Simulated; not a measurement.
# Optical spectrum of H2PtO2 (model structure), level by level

Settings are changed, step by step, from a base run on H2PtO2 (model structure). The cell was made here by substitution or stacking, whether or not such a phase is known.

Program: an electronic-structure code. Level of theory: DFT, PBE, plane-wave PAW, default files, scalar-relativistic, independent-particle optical response without local fields. Results are calculated unless marked as measured.

This is a report of a sequence of runs, with most program output left out.

## 1. Set-up

The cell holds 5 atoms: 1 Pt, 2 O and 2 H. Its edges and angles: a = 3.233 Å, b = 3.233 Å, c = 32.443 Å, α = 90.0°, β = 90.0°, γ = 120.0°. All Ni replaced by Pt in a single layer of NiH2O2. Vacuum lies along c. The height across the vacuum is the one that the program set for its solve, not the one typed.

## 2. Relaxation

The structure was built or cut out here, so it is relaxed before any spectrum is computed.

This step: DFT, PBE, plane-wave PAW, default files, scalar-relativistic, relaxation.

Contents of input.yaml:

```yaml
crystal:
  lattice:
    - [3.23299321, 0.0, 0.0]
    - [-1.6164966, 2.79985425, 0.0]
    - [0.0, 0.0, 20.1794844]
  atoms:
    - { symbol: Pt, position: [0.33333333, 0.66666667, 0.5] }
    - { symbol: O, position: [0.0, 0.0, 0.55081156] }
    - { symbol: O, position: [0.66666667, 0.33333333, 0.44918844] }
    - { symbol: H, position: [0.0, 0.0, 0.60707482] }
    - { symbol: H, position: [0.66666667, 0.33333333, 0.39292518] }
  periodic: [true, true, false]
kpoints:
  mp_grid: { grid: [9, 9, 1] }
scf:
  occupations: { method: fermi_dirac, width: 0.05 }
hamiltonian:
  xc: pbe
  pseudopotentials: { kind: paw }
output:
  forces: true
  stress: true
relax:
  f_tol: 0.02
  max_steps: 50
  cell: {}
```

Launch:

```
$ dft run input.yaml --threads 4 --pin off --max-ram 8192MiB --backend cpu --events-out ev --progress --plain --runs-dir out
```

It took 11 s on 4 threads of Intel Xeon 6975P-C (Granite Rapids), shared host; peak memory 0.75 GiB.

With the open boundary the program solves in a cell lengthened to 32.4 Å along the normal; volumes below are of that cell.

The steps of the relaxation:

| step | energy less that of the first step (eV) | largest force component (eV/Å) | volume (Å³) |
| --- | --- | --- | --- |
| 1 | 0.0000 | 3.7250 | 293.67 |
| 2 | -0.8497 | 2.3442 | 322.98 |
| 3 | -0.5919 | 6.6122 | 334.07 |
| 4 | -1.1492 | 1.1978 | 336.90 |
| 5 | -1.2641 | 0.7937 | 352.81 |
| 6 | -1.2928 | 0.2453 | 365.83 |
| 7 | -1.2976 | 0.0121 | 362.20 |
| 8 | -1.2973 | 0.0014 | 362.80 |
| 9* | -1.4527 | 0.0177 | 362.80 |
| 10 | -1.4744 | 0.0817 | 374.37 |
| 11 | -1.4727 | 0.1256 | 378.92 |
| 12 | -1.4736 | 0.0056 | 378.29 |
| 13* | -1.4849 | 0.0076 | 378.29 |

Relaxation steps marked * repeat the geometry before them on a plane-wave basis chosen anew for their cell, so energy and pressure can jump there. Relaxation step 3 was tried and not accepted.

The run keeps the 12 symmetry operations that it works with, so distortions that break them were not tested.

```
cell as run  before  after   change
      a (Å)   3.233  3.669  +13.5 %
      b (Å)   3.233  3.669  +13.5 %
```

The atoms that moved most (Å, along periodic axes as changes of fractional coordinates times the final cell, across vacuum about the mean position):

```csv
atom,dx,dy,dz,length
H4,0.000,0.000,-0.411,0.411
H5,0.000,0.000,0.411,0.411
O3,0.000,0.000,0.253,0.253
O2,0.000,0.000,-0.253,0.253
```

Final coordinates:

```cif
data_structure
_symmetry_space_group_name_H-M 'P 1'
_symmetry_Int_Tables_number 1
_cell_length_a 3.6693
_cell_length_b 3.6693
_cell_length_c 32.4429
_cell_angle_alpha 90.000
_cell_angle_beta 90.000
_cell_angle_gamma 120.000
_cell_volume 378.29
loop_
_atom_site_label
_atom_site_type_symbol
_atom_site_fract_x
_atom_site_fract_y
_atom_site_fract_z
_atom_site_occupancy
Pt1 Pt 0.33333 0.66667 0.31100 1
O2 O 0.00000 0.00000 0.33481 1
O3 O 0.66667 0.33333 0.28719 1
H4 H 0.00000 0.00000 0.36492 1
H5 H 0.66667 0.33333 0.25708 1
```

The relaxation ends with a largest force component of 0.0076 eV/Å.

## 3. Spectrum

With the density converged, the vertical transitions are summed over the zone.

This step: DFT, PBE, plane-wave PAW, default files, scalar-relativistic, independent-particle optical response without local fields.

Contents of input.yaml:

```yaml
crystal:
  lattice:
    - [3.6693323065, -3.3e-09, 0.0]
    - [-1.8346661504, 3.177734994, 0.0]
    - [0.0, 0.0, 18.5]
  atoms:
    - { symbol: Pt, position: [0.3333333333, 0.6666666667, 0.5] }
    - { symbol: O, position: [0.0, 0.0, 0.5417539157] }
    - { symbol: O, position: [0.6666666667, 0.3333333333, 0.4582460843] }
    - { symbol: H, position: [0.0, 0.0, 0.5945611181] }
    - { symbol: H, position: [0.6666666667, 0.3333333333, 0.4054388819] }
kpoints:
  mp_grid: { grid: [11, 11, 1] }
scf:
  occupations: { method: fermi_dirac, width: 0.05 }
hamiltonian:
  xc: pbe
  pseudopotentials: { kind: paw }
output:
  optics:
    e_range: [0, 12]
    de: 0.05
    sigma: 0.15
    drude_damping: 0.03
    nscf_kmesh: { grid: [15, 15, 1] }
    bands: { spectra_wanted_up_to: 12 }
```

Wall time 13 s (4 threads); peak memory 1.6 GiB; 48 s of CPU time.

This step gave:

```
strongest absorbance peak                           : 5.289 eV
peak absorbance                                     : 9.325 %
bands summed                                        : 61
spectra valid up to                                 : 18.87 eV
program's estimate of the k-sum error in Im epsilon : 0.09 %
electrons in the f-sum                              : 14.42
```

The absorbance of the free sheet, E ∥ x or y has structure finer than the step of the table below, so its rows give means over 0.5 eV, whole bins alone (the curve runs from 0.3 to 12 eV). Peaks (eV: height): 0.70: 7.41, 2.70: 4.18, 5.30: 9.31, 8.15: 4.25, 9.05: 4.44, 10.35: 5.25.

The absorbance of the free sheet, E ∥ x or y by photon energy; means over each step:

```
photon energy (eV)  absorbance of the free sheet, E ∥ x or y (%)
               1.0                                          2.76
               1.5                                         0.280
               2.0                                         0.580
               2.5                                          3.03
               3.0                                          2.21
               3.5                                         0.854
               4.0                                         0.710
               4.5                                          2.36
               5.0                                          5.97
               5.5                                          7.24
               6.0                                          4.82
               6.5                                          3.26
               7.0                                          3.80
               7.5                                          3.63
               8.0                                          3.85
               8.5                                          3.00
               9.0                                          3.83
               9.5                                          3.43
              10.0                                          3.83
              10.5                                          4.85
              11.0                                          4.64
              11.5                                          4.40
```

## 4. Functional r2SCAN

r2SCAN is a meta-GGA; through the kinetic-energy density it tends to open gaps somewhat over a GGA.

This step: DFT, r2SCAN, plane-wave PAW, default files, scalar-relativistic, independent-particle optical response without local fields.

Changes to input.yaml since step 3:

```diff
@@ -16,3 +16,3 @@
 hamiltonian:
-  xc: pbe
+  xc: r2scan
   pseudopotentials: { kind: paw }
```

Wall time 26 s (4 threads); peak memory 1.8 GiB; 1.7 min of CPU time.

Read-outs, printed or worked out from the files:

| Property | Result |
| --- | --- |
| strongest absorbance peak | 5.563 eV |
| peak absorbance | 9.688 % |
| bands summed | 60 |
| spectra valid up to | 19.13 eV |
| electrons in the f-sum | 14.32 |

The absorbance of the free sheet has structure finer than the step of the table below, so its rows give means over 0.25 eV, whole bins alone (the curve runs from 0.3 to 12 eV). Peaks (eV: height): base run 0.700: 7.41, 2.700: 4.18, 5.300: 9.31, 8.150: 4.25, 9.050: 4.44, 10.350: 5.25; functional r2SCAN 0.700: 7.47, 2.950: 3.79, 5.550: 9.67, 7.800: 4.45, 10.800: 5.00.

The runs together. Absorbance of the free sheet against photon energy; means over each step:

| photon energy (eV) | base run (%) | functional r2SCAN (%) |
| --- | --- | --- |
| 0.50 | 3.70 | 3.35 |
| 0.75 | 6.23 | 6.37 |
| 1.00 | 2.38 | 2.56 |
| 1.25 | 0.767 | 0.833 |
| 1.50 | 0.225 | 0.238 |
| 1.75 | 0.153 | 0.0765 |
| 2.00 | 0.500 | 0.108 |
| 2.25 | 1.47 | 0.422 |
| 2.50 | 3.10 | 1.28 |
| 2.75 | 3.78 | 2.69 |
| 3.00 | 2.07 | 3.40 |
| 3.25 | 1.14 | 1.89 |
| 3.50 | 0.823 | 1.10 |
| 3.75 | 0.709 | 0.811 |
| 4.00 | 0.701 | 0.687 |
| 4.25 | 0.831 | 0.669 |
| 4.50 | 2.16 | 0.728 |
| 4.75 | 4.66 | 1.39 |
| 5.00 | 5.37 | 4.09 |
| 5.25 | 8.52 | 5.59 |
| 5.50 | 6.91 | 8.60 |
| 5.75 | 6.05 | 7.16 |
| 6.00 | 4.89 | 5.69 |
| 6.25 | 3.30 | 5.04 |
| 6.50 | 3.19 | 3.50 |
| 6.75 | 3.55 | 3.14 |
| 7.00 | 3.75 | 3.43 |
| 7.25 | 4.10 | 2.98 |
| 7.50 | 3.54 | 2.82 |
| 7.75 | 3.41 | 4.04 |
| 8.00 | 3.90 | 3.67 |
| 8.25 | 3.90 | 3.21 |
| 8.50 | 2.87 | 3.86 |
| 8.75 | 2.87 | 3.85 |
| 9.00 | 4.15 | 3.20 |
| 9.25 | 3.70 | 2.98 |
| 9.50 | 3.46 | 3.79 |
| 9.75 | 3.25 | 3.81 |
| 10.00 | 3.71 | 3.40 |
| 10.25 | 4.98 | 3.17 |
| 10.50 | 4.84 | 3.65 |
| 10.75 | 4.56 | 4.78 |
| 11.00 | 4.63 | 4.58 |
| 11.25 | 4.68 | 4.03 |
| 11.50 | 4.59 | 4.31 |
| 11.75 | 3.47 | 4.77 |

The strongest peak goes from 5.29 to 5.56 eV, at 2.0 times the base run's time.

## 5. One more variant

In this try the input is made faulty on purpose, to show what that does.

This step: DFT, PBE, plane-wave PAW, default files, scalar-relativistic, independent-particle optical response without local fields.

Changes to input.yaml since step 4:

```diff
@@ -15,4 +15,5 @@
   occupations: { method: fermi_dirac, width: 0.05 }
+  max_iter: 60
 hamiltonian:
-  xc: r2scan
+  xc: pbe
   pseudopotentials: { kind: paw }
@@ -22,5 +23,6 @@
     de: 0.05
-    sigma: 0.15
+    sigma: 0.03
     drude_damping: 0.03
-    nscf_kmesh: { grid: [15, 15, 1] }
+    nscf_kmesh: { grid: [5, 5, 1] }
     bands: { spectra_wanted_up_to: 12 }
+    kdotp_interpolation: "off"
```

Run time: 3 s. Hardware: 4 threads; peak memory 0.52 GiB; 9.4 s of CPU time.

The run finished. A setting was moved off its sound value on purpose, so it serves as a test and not as the result.

The fault put into the input: a coarse mesh summed at its points with narrow lines (output.optics.kdotp_interpolation = "off", output.optics.nscf_kmesh.grid = [5, 5, 1] and output.optics.sigma = 0.03).

The cure is to go back to the base run's input.

The absorbance of the free sheet has structure finer than the step of the table below, so its rows give means over 0.5 eV, whole bins alone (the curve runs from 0.3 to 12 eV). Peaks (eV: height): sound run 0.70: 7.41, 2.70: 4.18, 5.30: 9.31, 8.15: 4.25, 9.05: 4.44, 10.35: 5.25; this run 0.65: 37.9, 4.70: 11.9, 5.15: 26.2, 5.35: 11.7, 6.10: 13.2, 10.10: 13.1, 11.45: 10.9.

The runs together. Table of absorbance of the free sheet by photon energy; means over each step:

```csv
photon energy (eV),sound run (%),this run (%)
1.0,2.76,0.683
1.5,0.280,0.582
2.0,0.580,1.14
2.5,3.03,1.44
3.0,2.21,2.92
3.5,0.854,0.735
4.0,0.710,0.867
4.5,2.36,3.89
5.0,5.97,5.08
5.5,7.24,4.88
6.0,4.82,5.93
6.5,3.26,3.48
7.0,3.80,3.37
7.5,3.63,3.31
8.0,3.85,3.95
8.5,3.00,3.54
9.0,3.83,4.04
9.5,3.43,1.70
10.0,3.83,5.73
10.5,4.85,4.15
11.0,4.64,3.61
11.5,4.40,5.85
```

## 6. Spin-orbit coupling

Spin-orbit coupling splits p, d and f bands, most on heavy atoms, and doubles the states to solve for.

This step: DFT, PBE, plane-wave PAW, default files, with spin-orbit coupling, independent-particle optical response without local fields.

input.yaml, the sections that differ from step 5:

```yaml
scf:
  occupations: { method: fermi_dirac, width: 0.05 }
hamiltonian:
  xc: pbe
  pseudopotentials: { kind: paw_fr }
magnetization:
  noncollinear: true
  spin_orbit: true
output:
  optics:
    e_range: [0, 12]
    de: 0.05
    sigma: 0.15
    drude_damping: 0.03
    nscf_kmesh: { grid: [15, 15, 1] }
    bands: { spectra_wanted_up_to: 12 }
# crystal, kpoints: as in step 5
```

Wall time 86 s (4 threads); peak memory 2.1 GiB.

This step gave:

```
strongest absorbance peak                           : 5.453 eV
peak absorbance                                     : 8.614 %
bands summed                                        : 118
spectra valid up to                                 : 17.75 eV
program's estimate of the k-sum error in Im epsilon : 0.62 %
electrons in the f-sum                              : 14.08
```

The runs together. The absorbance of the free sheet by photon energy; read off at these points:

| photon energy (eV) | base run (%) | spin-orbit coupling (%) |
| --- | --- | --- |
| 0.500 | 3.38 | 2.41 |
| 0.700 | 7.41 | 8.68 |
| 0.750 | 6.73 | 8.53 |
| 1.000 | 2.21 | 2.95 |
| 1.250 | 0.724 | 0.893 |
| 1.500 | 0.203 | 0.229 |
| 1.750 | 0.138 | 0.326 |
| 2.000 | 0.464 | 0.813 |
| 2.250 | 1.44 | 1.34 |
| 2.500 | 3.09 | 1.85 |
| 2.750 | 3.99 | 1.80 |
| 3.000 | 2.02 | 3.06 |
| 3.250 | 1.13 | 2.11 |
| 3.500 | 0.803 | 1.80 |
| 3.750 | 0.706 | 0.914 |
| 4.000 | 0.699 | 0.907 |
| 4.250 | 0.775 | 0.951 |
| 4.500 | 2.06 | 1.97 |
| 4.750 | 4.91 | 4.85 |
| 5.000 | 4.97 | 4.76 |
| 5.250 | 9.14 | 6.37 |
| 5.300 | 9.31 | 7.07 |
| 5.450 | 7.29 | 8.61 |
| 5.500 | 6.63 | 8.44 |
| 5.750 | 6.13 | 5.80 |
| 6.000 | 4.94 | 5.44 |
| 6.250 | 3.21 | 3.76 |
| 6.500 | 3.14 | 3.58 |
| 6.750 | 3.58 | 4.04 |
| 7.000 | 3.71 | 3.47 |
| 7.250 | 4.17 | 3.05 |
| 7.500 | 3.48 | 3.65 |
| 7.750 | 3.39 | 4.27 |
| 8.000 | 3.92 | 3.77 |
| 8.150 | 4.25 | 3.49 |
| 8.250 | 3.96 | 3.51 |
| 8.500 | 2.82 | 3.56 |
| 8.750 | 2.77 | 3.65 |
| 9.000 | 4.34 | 3.88 |
| 9.050 | 4.44 | 3.85 |
| 9.250 | 3.61 | 3.48 |
| 9.500 | 3.47 | 3.86 |
| 9.750 | 3.20 | 4.10 |
| 10.000 | 3.65 | 4.12 |
| 10.250 | 5.10 | 4.09 |
| 10.350 | 5.25 | 4.58 |
| 10.500 | 4.82 | 4.85 |
| 10.750 | 4.56 | 4.84 |
| 11.000 | 4.61 | 4.93 |
| 11.250 | 4.67 | 4.77 |
| 11.500 | 4.72 | 5.01 |
| 11.750 | 3.37 | 3.58 |
| 12.000 | 3.22 | 3.11 |

The strongest peak goes from 5.29 to 5.45 eV, at 6.7 times the base run's time.

## 7. Functional PBEsol

Another local or semilocal functional on the same cell shows how much of the result is the choice of functional.

This step: DFT, PBEsol, plane-wave PAW, default files, scalar-relativistic, independent-particle optical response without local fields.

Changes to input.yaml since step 6:

```diff
@@ -16,7 +16,4 @@
 hamiltonian:
-  xc: pbe
-  pseudopotentials: { kind: paw_fr }
-magnetization:
-  noncollinear: true
-  spin_orbit: true
+  xc: pbesol
+  pseudopotentials: { kind: paw }
 output:
```

Wall time 13 s (4 threads); peak memory 1.6 GiB; 48 s of CPU time.

Numbers from this step:

- strongest absorbance peak: 5.294 eV
- peak absorbance: 9.484 %
- bands summed: 60
- spectra valid up to: 18.63 eV
- program's estimate of the k-sum error in Im epsilon: 0.09 %
- electrons in the f-sum: 14.42

(Part 1 of 2 ends here.)

[Logs are printed without paths, hosts, clocks, repeated set-up lines and the standing remarks that a program may print on its own settings, such as how far it seeks lower states.]

[Hosts, paths, dates, database ids (printed as entryN), source tags and the programs' standing remarks are cut or masked in the printed files.]
